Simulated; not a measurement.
**The substitutional impurity Cd_Ca in CaO (Fm-3m) at charge +1**

Aim: the structure, spin and electronic states of Cd_Ca in CaO (Fm-3m) with charge +1. The model is a cell of 54 host atoms with 1 Ca taken out and 1 Cd put in.

Program: an electronic-structure code. Level of theory: plane-wave PAW DFT, r2SCAN; relaxation and single points of a defect supercell at fixed charge in a uniform background. Results are calculated unless marked as measured.

## 1. Starting point

The cell holds 54 atoms: 26 Ca, 27 O and 1 Cd. Cell: a = 10.173 Å, b = 10.173 Å, c = 10.173 Å, α = 60.0°, β = 60.0°, γ = 60.0°. It derives from CaO (space group Fm-3m). Nearest the centre at fractional (0.667, 0.667, 0.333): Cd51 at 0.00 Å, O28 at 2.40 Å, O44 at 2.40 Å, O32 at 2.40 Å, O34 at 2.40 Å, O46 at 2.40 Å, O50 at 2.40 Å, Ca21 at 3.39 Å. The cell carries charge +1.

The host's dielectric constants go in as inputs: 3.85 for the electrons alone, 16.67 with the ions, computed on the host (DFPT, PBEsol, on the r2SCAN cell), and a cell off the functional's own equilibrium shifts the ionic part.

The cell's shortest repeat is 10.2 Å.

Spin is on, and the cell's moment is fixed at 1 μB.

## 2. Relaxing the atoms, r2SCAN

Each atom starts 0.05 Å or so off its site in a random direction: a symmetric start keeps its symmetry, and would miss off-centre moves and Jahn–Teller distortions. Forces are taken at one point at (¼, ¼, ¼). The cell holds 1 electron fewer than the neutral one, with a uniform background that keeps it neutral on the whole. The electron count is odd, so at least one spin is unpaired; this run locks the moment at 1 μB.

File qp1_M1.relax/input.yaml:

```yaml
crystal:
  lattice:
    - [0.0, 7.19307716, 7.19307716]
    - [7.19307716, 0.0, 7.19307716]
    - [7.19307716, 7.19307716, 0.0]
  atoms:
    - { symbol: Ca, position: [0.0, 0.0, 0.0] }
    - { symbol: O, position: [0.16666667, 0.16666667, 0.16666667] }
    - { symbol: Ca, position: [0.0, 0.0, 0.33333333] }
    - { symbol: O, position: [0.16666667, 0.16666667, 0.5] }
    - { symbol: Ca, position: [0.0, 0.0, 0.66666667] }
    - { symbol: O, position: [0.16666667, 0.16666667, 0.83333333] }
    - { symbol: Ca, position: [0.0, 0.33333333, 0.0] }
    - { symbol: O, position: [0.16666667, 0.5, 0.16666667] }
    - { symbol: Ca, position: [0.0, 0.33333333, 0.33333333] }
    - { symbol: O, position: [0.16666667, 0.5, 0.5] }
    - { symbol: Ca, position: [0.0, 0.33333333, 0.66666667] }
    - { symbol: O, position: [0.16666667, 0.5, 0.83333333] }
    - { symbol: Ca, position: [0.0, 0.66666667, 0.0] }
    - { symbol: O, position: [0.16666667, 0.83333333, 0.16666667] }
    - { symbol: Ca, position: [0.0, 0.66666667, 0.33333333] }
    - { symbol: O, position: [0.16666667, 0.83333333, 0.5] }
    - { symbol: Ca, position: [0.0, 0.66666667, 0.66666667] }
    - { symbol: O, position: [0.16666667, 0.83333333, 0.83333333] }
    - { symbol: Ca, position: [0.33333333, 0.0, 0.0] }
    - { symbol: O, position: [0.5, 0.16666667, 0.16666667] }
    - { symbol: Ca, position: [0.33333333, 0.0, 0.33333333] }
    - { symbol: O, position: [0.5, 0.16666667, 0.5] }
    - { symbol: Ca, position: [0.33333333, 0.0, 0.66666667] }
    - { symbol: O, position: [0.5, 0.16666667, 0.83333333] }
    - { symbol: Ca, position: [0.33333333, 0.33333333, 0.0] }
    - { symbol: O, position: [0.5, 0.5, 0.16666667] }
    - { symbol: Ca, position: [0.33333333, 0.33333333, 0.33333333] }
    - { symbol: O, position: [0.5, 0.5, 0.5] }
    - { symbol: Ca, position: [0.33333333, 0.33333333, 0.66666667] }
    - { symbol: O, position: [0.5, 0.5, 0.83333333] }
    - { symbol: Ca, position: [0.33333333, 0.66666667, 0.0] }
    - { symbol: O, position: [0.5, 0.83333333, 0.16666667] }
    - { symbol: Ca, position: [0.33333333, 0.66666667, 0.33333333] }
    - { symbol: O, position: [0.5, 0.83333333, 0.5] }
    - { symbol: Ca, position: [0.33333333, 0.66666667, 0.66666667] }
    - { symbol: O, position: [0.5, 0.83333333, 0.83333333] }
    - { symbol: Ca, position: [0.66666667, 0.0, 0.0] }
    - { symbol: O, position: [0.83333333, 0.16666667, 0.16666667] }
    - { symbol: Ca, position: [0.66666667, 0.0, 0.33333333] }
    - { symbol: O, position: [0.83333333, 0.16666667, 0.5] }
    - { symbol: Ca, position: [0.66666667, 0.0, 0.66666667] }
    - { symbol: O, position: [0.83333333, 0.16666667, 0.83333333] }
    - { symbol: Ca, position: [0.66666667, 0.33333333, 0.0] }
    - { symbol: O, position: [0.83333333, 0.5, 0.16666667] }
    - { symbol: Ca, position: [0.66666667, 0.33333333, 0.33333333] }
    - { symbol: O, position: [0.83333333, 0.5, 0.5] }
    - { symbol: Ca, position: [0.66666667, 0.33333333, 0.66666667] }
    - { symbol: O, position: [0.83333333, 0.5, 0.83333333] }
    - { symbol: Ca, position: [0.66666667, 0.66666667, 0.0] }
    - { symbol: O, position: [0.83333333, 0.83333333, 0.16666667] }
    - { symbol: Cd, position: [0.66666667, 0.66666667, 0.33333333] }
    - { symbol: O, position: [0.83333333, 0.83333333, 0.5] }
    - { symbol: Ca, position: [0.66666667, 0.66666667, 0.66666667] }
    - { symbol: O, position: [0.83333333, 0.83333333, 0.83333333] }
  host:
    repeats: [3, 3, 3]
    atoms:
      - { symbol: Ca, position: [0.0, 0.0, 0.0] }
      - { symbol: O, position: [0.5, 0.5, 0.5] }
total_charge: 1
basis:
  ecutwfc: 500
  xc_grid: 2
hamiltonian:
  xc: r2scan
  pseudopotentials: { kind: paw, paw: { folder: soft_1 } }
kpoints:
  mp_grid: { grid: [1, 1, 1], shift: [0.25, 0.25, 0.25] }
magnetization:
  spin_polarized: true
  initial_magnetization: 1
  spin_locking: { lock_magnetization: hard }
scf:
  occupations: { method: fixed }
  max_iter: 60
output:
  forces: true
  charged_corrections:
    epsilon: 3.85
    static_epsilon: 16.67
    defect_position: [0.666667, 0.666667, 0.333333]
relax:
  f_tol: 0.02
  max_steps: 80
  random_displacement: { amplitude: 0.05, seed: 8340 }
checkpoint:
  write: "../qp1_M1.relax.run"
  compress: false
  write_wavefunctions: true
  write_every: 100000
```

On the command line:

```
$ dft run input.yaml --threads 4 --pin off --max-ram 15073MiB --backend cpu --events-out ev --progress --plain --runs-dir out
```

Numbers of over 12 decimals in the logs are rounded to 6 here.

Log:

```text
[... repeated set-up lines and file paths are left out, and long positions are rounded to six places ...]
Warning: This run holds its total moment fixed (magnetization.spin_locking.lock_magnetization: hard) and mixes its density by anderson or broyden (scf.mixing.algorithm, typed or taken by auto). [...]
Engine: dft, aarch64-unknown-linux-gnu
Pseudopotentials: kind: paw
Pseudopotential: Ca, paw, valence charge 10, recommended cutoff 500 eV (meta_gga), soft_1/Ca.paw
Pseudopotential: O, paw, valence charge 6, recommended cutoff 500 eV (meta_gga), soft_1/O.paw
Pseudopotential: Cd, paw, valence charge 20, recommended cutoff 500 eV (meta_gga), soft_1/Cd.paw
Functional definition: r2SCAN
  parameter k0 = 0.174
  parameter k1 = 0.065
  parameter a1 = 4.9479
  exchange = r2scan_x(k0 = k0, k1 = k1, a1 = a1)
  correlation = r2scan_c
Crystal: 54 atoms, lattice volume = 744.345 Å³
Basis set: ecut = 500 eV, 18883 PW (Γ), exchange–correlation on 150×150×150 points (8 copies of the dense FFT grid, shifted against one another)
Bands: 275, of which v1, the nominal top of the filled ones, is band 221 counted from 1 (220 counted from 0)
Symmetry: 1 space group operations
k-points: 1
Non-local potential: Ca, projectors of the file, l = 0: 3, l = 1: 2, l = 2: 2
Non-local potential: O, projectors of the file, l = 0: 2, l = 1: 2, l = 2: 1
Non-local potential: Cd, projectors of the file, l = 0: 3, l = 1: 2, l = 2: 2, l = 3: 1
PAW form: soft (Blöchl's): semilocal exchange-correlation on the pseudo side does not see the compensation charge
PAW frozen core: Ca, regenerated for the run's functional (the file was generated under x = pbe(κ = 0.804, μ = 0.219515), c = pbe(β = 0.066725))
PAW frozen core: O, regenerated for the run's functional (the file was generated under x = pbe(κ = 0.804, μ = 0.219515), c = pbe(β = 0.066725))
PAW frozen core: Cd, regenerated for the run's functional (the file was generated under x = pbe(κ = 0.804, μ = 0.219515), c = pbe(β = 0.066725))
PAW one-centre angular grid: Ca, 302 points (default); XC on 160 Gauss nodes
PAW one-centre angular grid: O, 302 points (default); XC on 160 Gauss nodes
PAW one-centre angular grid: Cd, 590 points (default); XC on 160 Gauss nodes
Initial density: superposition of atomic densities (chi_scale 0.1, normalization cell, long waves kept (reshape's long-wave potential 0.07 eV rms))
Starting moments: Σ|m| = 1 μB on 54 of 54 sites
Initial wavefunctions: pseudopotential atomic-orbital guess
Functional: x = r2scan, c = r2scan; τ floored in thin density (d = 2e-4 eV/Å³)
SCF iter   1: F=—  HF=-71096.424089 eV  |F-HF|=—  |Δ(HF+E_count)|=         —  Δρ=4.61e-2 (↑4.27e-2 ↓4.61e-2)  dr2=5.57e1  dr2_τ=3.26e-1  dr2_m=1.93e-1  M=1.000 μB ∫|m|=1.079 μB  β_m=1.20  ethr=3.10e-3  ⟨swp⟩=5.0  Hψ=1698  notcnv=0  defer=108
preconditioner: auto → Resta (q_TF=auto, 2.500 Å⁻¹)  ε∞=3.2  [insulator: Δε(μ)=0.099 eV  Ē_g=17.887 eV  n_scr=180 (ndim 8)  ℏωp=26.6 eV  f_vac=0.000  ε∞_Penn≈3.2]
spin=Collinear: Resta preconditioning applied to the charge; magnetization (m = ρ↑ − ρ↓) channel mixes plain (no charge-response kernel on spin).
SCF iter   2: F=—  HF=-71089.781871 eV  |F-HF|=—  |Δ(HF+E_count)|=    6.64e0  Δρ=2.02e-2 (↑2.02e-2 ↓2.01e-2)  dr2=1.39e1  dr2_τ=2.14e-1  dr2_m=4.58e-3  M=1.000 μB ∫|m|=1.189 μB  β_m=1.20  ethr=3.10e-3  ⟨swp⟩=3.5  Hψ=1252  notcnv=0  defer=102  κ⁻¹=1.0e0(r=1)
SCF iter   3: F=—  HF=-71088.859992 eV  |F-HF|=—  |Δ(HF+E_count)|=   9.22e-1  Δρ=1.66e-2 (↑1.23e-2 ↓1.66e-2)  dr2=6.47e0  dr2_τ=7.74e-2  dr2_m=2.23e-1  M=1.000 μB ∫|m|=1.273 μB  β_m=1.20  ethr=3.10e-3  ⟨swp⟩=2.5  Hψ=805  notcnv=0  defer=101  κ⁻¹=1.0e-1(r=2)
SCF iter   4: F=—  HF=-71089.297947 eV  |F-HF|=—  |Δ(HF+E_count)|=   4.38e-1  Δρ=1.10e-2 (↑8.87e-3 ↓1.10e-2)  dr2=2.53e0  dr2_τ=4.74e-2  dr2_m=1.32e-1  M=1.000 μB ∫|m|=1.247 μB  β_m=1.20  ethr=1.47e-3  ⟨swp⟩=2.0  Hψ=647  notcnv=0  defer=102  κ⁻¹=7.9e-2(r=3)
SCF iter   5: F=—  HF=-71089.769306 eV  |F-HF|=—  |Δ(HF+E_count)|=   4.71e-1  Δρ=9.17e-3 (↑5.15e-3 ↓9.17e-3)  dr2=1.14e0  dr2_τ=2.54e-2  dr2_m=1.07e-1  M=1.000 μB ∫|m|=1.288 μB  β_m=1.20  ethr=5.74e-4  ⟨swp⟩=2.0  Hψ=761  notcnv=0  defer=104  κ⁻¹=2.6e-2(r=4)
SCF iter   6: F=—  HF=-71089.881000 eV  |F-HF|=—  |Δ(HF+E_count)|=   1.12e-1  Δρ=5.50e-3 (↑3.23e-3 ↓5.50e-3)  dr2=3.78e-1  dr2_τ=7.18e-3  dr2_m=4.36e-2  M=1.000 μB ∫|m|=1.263 μB  β_m=1.20  ethr=2.58e-4  ⟨swp⟩=4.0  Hψ=644  notcnv=0  defer=103  κ⁻¹=5.2e-3(r=5)
SCF iter   7: F=—  HF=-71089.932394 eV  |F-HF|=—  |Δ(HF+E_count)|=   5.14e-2  Δρ=2.61e-3 (↑1.84e-3 ↓2.61e-3)  dr2=1.09e-1  dr2_τ=1.71e-3  dr2_m=4.63e-3  M=1.000 μB ∫|m|=1.258 μB  β_m=1.20  ethr=8.56e-5  ⟨swp⟩=2.5  Hψ=683  notcnv=0  defer=104  κ⁻¹=7.9e-4(r=6)
SCF iter   8: F=—  HF=-71089.943093 eV  |F-HF|=—  |Δ(HF+E_count)|=   1.07e-2  Δρ=2.11e-3 (↑1.26e-3 ↓2.11e-3)  dr2=4.69e-2  dr2_τ=1.01e-3  dr2_m=4.87e-3  M=1.000 μB ∫|m|=1.265 μB  β_m=1.20  ethr=2.48e-5  ⟨swp⟩=2.5  Hψ=719  notcnv=0  defer=105  κ⁻¹=6.4e-4(r=7)
SCF iter   9: F=—  HF=-71089.948590 eV  |F-HF|=—  |Δ(HF+E_count)|=   5.50e-3  Δρ=1.38e-3 (↑8.42e-4 ↓1.38e-3)  dr2=2.02e-2  dr2_τ=3.90e-4  dr2_m=1.61e-3  M=1.000 μB ∫|m|=1.260 μB  β_m=1.20  ethr=1.06e-5  ⟨swp⟩=2.0  Hψ=720  notcnv=0  defer=105  κ⁻¹=5.5e-4(r=8)
SCF iter  10: F=—  HF=-71089.952041 eV  |F-HF|=—  |Δ(HF+E_count)|=   3.45e-3  Δρ=8.65e-4 (↑5.84e-4 ↓8.65e-4)  dr2=7.96e-3  dr2_τ=1.19e-4  dr2_m=5.23e-4  M=1.000 μB ∫|m|=1.258 μB  β_m=1.20  ethr=4.58e-6  ⟨swp⟩=2.0  Hψ=653  notcnv=0  defer=105  κ⁻¹=3.4e-4(r=8)
SCF iter  11: F=—  HF=-71089.955336 eV  |F-HF|=—  |Δ(HF+E_count)|=   3.30e-3  Δρ=4.55e-4 (↑3.73e-4 ↓4.55e-4)  dr2=2.21e-3  dr2_τ=2.93e-5  dr2_m=1.01e-4  M=1.000 μB ∫|m|=1.257 μB  β_m=1.20  ethr=1.80e-6  ⟨swp⟩=2.0  Hψ=653  notcnv=0  defer=105  κ⁻¹=1.8e-4(r=8)
SCF iter  12: F=—  HF=-71089.956211 eV  |F-HF|=—  |Δ(HF+E_count)|=   8.75e-4  Δρ=2.57e-4 (↑1.96e-4 ↓2.57e-4)  dr2=7.13e-4  dr2_τ=8.35e-6  dr2_m=4.80e-5  M=1.000 μB ∫|m|=1.255 μB  β_m=1.20  ethr=5.02e-7  ⟨swp⟩=2.0  Hψ=650  notcnv=0  defer=105  κ⁻¹=2.3e-4(r=8)
SCF iter  13: F=—  HF=-71089.956508 eV  |F-HF|=—  |Δ(HF+E_count)|=   2.96e-4  Δρ=8.71e-5 (↑7.23e-5 ↓8.71e-5)  dr2=9.87e-5  dr2_τ=1.45e-6  dr2_m=2.98e-6  M=1.000 μB ∫|m|=1.254 μB  β_m=1.20  ethr=1.62e-7  ⟨swp⟩=2.5  Hψ=654  notcnv=0  defer=105  κ⁻¹=1.7e-4(r=8)
SCF iter  14: F=—  HF=-71089.956559 eV  |F-HF|=—  |Δ(HF+E_count)|=   5.13e-5  Δρ=4.40e-5 (↑3.63e-5 ↓4.40e-5)  dr2=2.82e-5  dr2_τ=3.68e-7  dr2_m=1.89e-6  M=1.000 μB ∫|m|=1.254 μB  β_m=1.20  ethr=2.24e-8  ⟨swp⟩=2.0  Hψ=677  notcnv=0  defer=105  κ⁻¹=6.1e-5(r=8)
[...]
SCF iter   4: F=—  HF=-71090.486167 eV  |F-HF|=—  |Δ(HF+E_count)|=   9.52e-5  Δρ=5.89e-5 (↑5.89e-5 ↓5.82e-5)  dr2=8.36e-5  dr2_τ=2.28e-6  dr2_m=1.07e-6  M=1.000 μB ∫|m|=1.261 μB  β_m=1.20  ethr=1.51e-7  ⟨swp⟩=2.0  Hψ=792  notcnv=0  defer=94  κ⁻¹=5.3e-3(r=3)
SCF iter   5: F=—  HF=-71090.487606 eV  |F-HF|=—  |Δ(HF+E_count)|=   1.44e-3  Δρ=3.50e-5 (↑2.92e-5 ↓3.50e-5)  dr2=2.17e-5  dr2_τ=5.05e-7  dr2_m=5.67e-7  M=1.000 μB ∫|m|=1.261 μB  β_m=1.20  ethr=1.90e-8  ⟨swp⟩=2.5  Hψ=831  notcnv=0  defer=94  κ⁻¹=5.8e-4(r=4)
SCF iter   6: F=—  HF=-71090.487605 eV  |F-HF|=—  |Δ(HF+E_count)|=   2.97e-7  Δρ=2.30e-5 (↑1.79e-5 ↓2.30e-5)  dr2=7.60e-6  dr2_τ=2.65e-7  dr2_m=5.45e-7  M=1.000 μB ∫|m|=1.261 μB  β_m=1.20  ethr=4.93e-9  ⟨swp⟩=2.0  Hψ=648  notcnv=0  defer=94  κ⁻¹=5.6e-4(r=5)
SCF iter   7: F=—  HF=-71090.487606 eV  |F-HF|=—  |Δ(HF+E_count)|=   1.03e-6  Δρ=1.39e-5 (↑8.48e-6 ↓1.39e-5)  dr2=2.64e-6  dr2_τ=6.89e-8  dr2_m=1.82e-7  M=1.000 μB ∫|m|=1.261 μB  β_m=1.20  ethr=1.72e-9  ⟨swp⟩=2.0  Hψ=648  notcnv=0  defer=94  κ⁻¹=7.8e-5(r=6)
SCF iter   8: F=—  HF=-71090.487607 eV  |F-HF|=—  |Δ(HF+E_count)|=   3.55e-7  Δρ=5.25e-6 (↑4.35e-6 ↓5.25e-6)  dr2=3.27e-7  dr2_τ=1.30e-8  dr2_m=1.66e-8  M=1.000 μB ∫|m|=1.261 μB  β_m=1.20  ethr=5.98e-10  ⟨swp⟩=2.0  Hψ=654  notcnv=0  defer=94  κ⁻¹=1.1e-5(r=7)
SCF iter   9: F=—  HF=-71090.487607 eV  |F-HF|=—  |Δ(HF+E_count)|=   1.21e-7  Δρ=2.90e-6 (↑2.83e-6 ↓2.90e-6)  dr2=9.21e-8  dr2_τ=4.08e-9  dr2_m=5.22e-10  M=1.000 μB ∫|m|=1.261 μB  β_m=1.20  ethr=2.27e-11  ⟨swp⟩=3.0  Hψ=1423  notcnv=0  κ⁻¹=2.7e-6(r=8)
SCF iter  10: F=-71090.487607 eV  HF=-71090.487607 eV  |F-HF|=8.85e-9  |Δ(HF+E_count)|=   6.47e-8  Δρ=1.08e-6 (↑1.08e-6 ↓1.07e-6)  dr2=1.57e-8  dr2_τ=6.33e-10  dr2_m=4.06e-10  M=1.000 μB ∫|m|=1.261 μB  ethr=2.09e-11  ⟨swp⟩=3.0  Hψ=1164  notcnv=0
SCF 5 converged in 10 iterations: F = -71090.487607 eV  dr2 = 1.57e-8
relax step   5: F+E_penalty+E_count = -71090.48760680 eV  Δ(F+E_penalty+E_count) = -1.405e-3 eV  max|allowed force component| = 1.066e-2 eV/Å  Δτ_max = 0.0065 Å  (10 SCF iters, accepted)
NSCF: frozen V_eff on 1 k-points
the band table was solved once a step of the walk had ended and its energy, with any forces and stress, was formed, with the checks that follow a solve (2499 applications of the Hamiltonian). They found nothing against the state; [...]
iter 1 solved again at ethr=3.56e-12 eV; its pass at ethr=3.10e-3 eV (dr2=1.57e-8 eV) is discarded
SCF iter   1: F=—  HF=-71090.487607 eV  |F-HF|=—  |Δ(HF+E_count)|=         —  Δρ=1.08e-6 (↑1.08e-6 ↓1.07e-6)  dr2=1.57e-8  dr2_τ=6.35e-10  dr2_m=4.05e-10  M=1.000 μB ∫|m|=1.261 μB  β_m=1.20  ethr=3.56e-12  ⟨swp⟩=2.0  Hψ=1965  notcnv=0
SCF iter   2: F=-71090.487607 eV  HF=-71090.487607 eV  |F-HF|=6.29e-9  |Δ(HF+E_count)|=   4.79e-9  Δρ=7.63e-7 (↑7.57e-7 ↓7.63e-7)  dr2=8.06e-9  dr2_τ=2.88e-10  dr2_m=2.10e-11  M=1.000 μB ∫|m|=1.261 μB  ethr=3.56e-12  ⟨swp⟩=2.0  Hψ=999  notcnv=0
SCF 6 converged in 2 iterations: F = -71090.487607 eV  dr2 = 8.06e-9
NSCF: frozen V_eff on 1 k-points
the band table was solved once a step of the walk had ended and its energy, with any forces and stress, was formed, with the checks that follow a solve (1761 applications of the Hamiltonian). They found nothing against the state; [...]
SCF converged after 2 iterations
Stability not checked: this state was not tested for a lower state beside it, because the mixer in use, unlike msr1, does not test its closes by its own steps (another_mixer; see scf.mixing.algorithm and scf.lower_state_search)
Magnetization: 1.0000 μB (221.0000 up, 220.0000 down)
Absolute magnetization: 1.2623 μB (∫|ρ↑−ρ↓|, with the PAW one-centre terms)
Spin contamination: 0.0018 ħ² per cell (⟨S²⟩ above its minimum at these occupations)
Per-site moments (μB) at R_I (Å): [(-0.00117509, 0.986979), (0.036714, 0.987627), (-0.00129836, 0.989277), [... 51 left out ...]
Free energy (F): -71090.487607 eV
Harris-Foulkes:  -71090.487607 eV  (|F-HF|=6.29e-9)
Internal energy: -71090.487607 eV  (E = F + TS)
E sigma→0 (E₀):  -71090.487607 eV
Fermi energy:    7.471004 (↑ 7.431720, ↓ 7.471004) eV
--- Per-component energies (eV) ---
  E_band       = -3386.696090
  E_kinetic    = 11686.250011
  E_local      = -27140.744918  (includes V_loc(G=0)·N_el)
  E_nonlocal   = 3847.549375
  E_hartree    = 9529.545775
  E_xc         = -5413.032251
  E_vxc        = -7713.947811  (∫ρ·V_xc dr)
  E_paw        = -31215.948280  (= ΣΔE_a)
  E_vpaw       = -3600.727578  (= ΣTr[D̂ρ^β])
  E_aug_tail   = 0.007176  (compensation charges beyond the density's cutoff)
  E_vtau       = 475.826257  (kinetic-family band-sum trace: ∫τ·v_τ [+ j·A + Jᵃ·Aᵃ] dr)
  E_ewald      = -32376.950016
  E_core_change = -7.164479  (= ΣΔE_core)
  E_smearing   = -0.000000  (= −TS)
  E_closure    = -0.000000  (closes the sum)
  E_deformation_potential = 19.277083  (in the stress; not in F)
  Σ components = -71090.487607   (vs F -71090.487607, Δ=0.00e0)
--- Forces (eV/Å), atoms counted from 1 ---
  atom   1  Ca    -0.00148619    -0.00400797    -0.01137060
  atom   2  O      0.00515703    -0.00227475    -0.00399493
  [... 25 atoms left out ...]
  atom  28  O     -0.00412996    -0.00117044    -0.00972537
  [... 3 atoms left out ...]
  atom  32  O     -0.00061334    -0.00744803    -0.00118103
  atom  33  Ca     0.00087372     0.00218382     0.00370783
  atom  34  O      0.00290668    -0.00077856     0.00187990
  atom  35  Ca     0.00136712     0.00251069     0.00052630
  [... 8 atoms left out ...]
  atom  44  O     -0.00638719    -0.00334523    -0.00140241
  atom  45  Ca     0.00248277    -0.00004177     0.00390273
  atom  46  O      0.00253109     0.00835986     0.00086855
  [... 3 atoms left out ...]
  atom  50  O      0.00256812     0.00099635     0.00984501
  atom  51  Cd     0.00283892     0.00061127     0.00073858
  [... 3 atoms left out ...]
  max |Σ_I F_I| component: 4.40e-2 eV/Å
--- Charged-cell corrections in eV (Makov–Payne, q = +1.000 e, ε = 16.670) ---
  F (periodic)     = -71090.487607  (uncorrected; the corrections below are reported, never added to it)
  E_corr1          = +0.137647  (monopole, q²α_M/2εL)
  F Makov-Payne    = -71090.349959  (F + E_corr1; no measured alignment; for a localised charge, not one spread in a band: unchecked)
  no potential alignment in this run, which stands beside a crystal: run the host's input off dft write-host-input, and read the two finished runs by dft place-levels (neither reads a slab, a wire or a sheet, whose cell leaves a vacuum)
--- Band table (eV) ---
  k-point 0 ↑: bands = ["-95.3483", "-55.5396", "-55.5214", "-55.5048", [... 267 left out ...] "15.9003", "16.0390", "16.0409", "16.0442"]
  k-point 0 ↓: bands = ["-95.3305", "-55.5122", "-55.5041", "-55.4969", [... 267 left out ...] "15.9099", "16.0424", "16.0470", "16.0486"]
--- Relaxed structure (5 steps of the walk, 3 accepted, 0 SCFs on fresh bases) ---
  F+E_penalty+E_count = -71090.48760680 eV   max|allowed force component| = 1.066e-2 eV/Å
  atoms:
    - { symbol: Ca, position: [-8.192587915105369e-5, 0.000113, -0.000257] }
    - { symbol: O, position: [0.166531, 0.166354, 0.166679] }
    [... 25 atoms left out ...]
    - { symbol: O, position: [0.499375, 0.499488, 0.500274] }
    [... 3 atoms left out ...]
    - { symbol: O, position: [0.499158, 0.833647, 0.165957] }
    - { symbol: Ca, position: [0.334081, 0.666682, 0.333186] }
    - { symbol: O, position: [0.498851, 0.834114, 0.501274] }
    - { symbol: Ca, position: [0.334006, 0.666835, 0.665832] }
    [... 8 atoms left out ...]
    - { symbol: O, position: [0.833872, 0.498863, 0.165744] }
    - { symbol: Ca, position: [0.666765, 0.334161, 0.333033] }
    - { symbol: O, position: [0.833537, 0.499335, 0.500943] }
    [... 3 atoms left out ...]
    - { symbol: O, position: [0.833234, 0.833549, 0.166651] }
    - { symbol: Cd, position: [0.666374, 0.666490, 0.333396] }
    [... 3 atoms left out ...]
```

The job ended after 5.3 min (4 threads of Arm Neoverse V1, shared host; peak memory 3.3 GiB).

[end of part 1 of 2]

[Logs are printed without paths, hosts, clocks, repeated set-up lines and the standing remarks that a program may print on its own settings, such as how far it seeks lower states.]

[Hosts, paths, dates, database ids (printed as entryN), source tags and the programs' standing remarks are cut or masked in the printed files.]

[A defect's name tells the site on which it was built; relaxed atoms can leave that site.]

[For some hosts the program warned that the k-mesh of the response run may be too coarse for force constants and the static dielectric constant; such warnings are not shown here.]
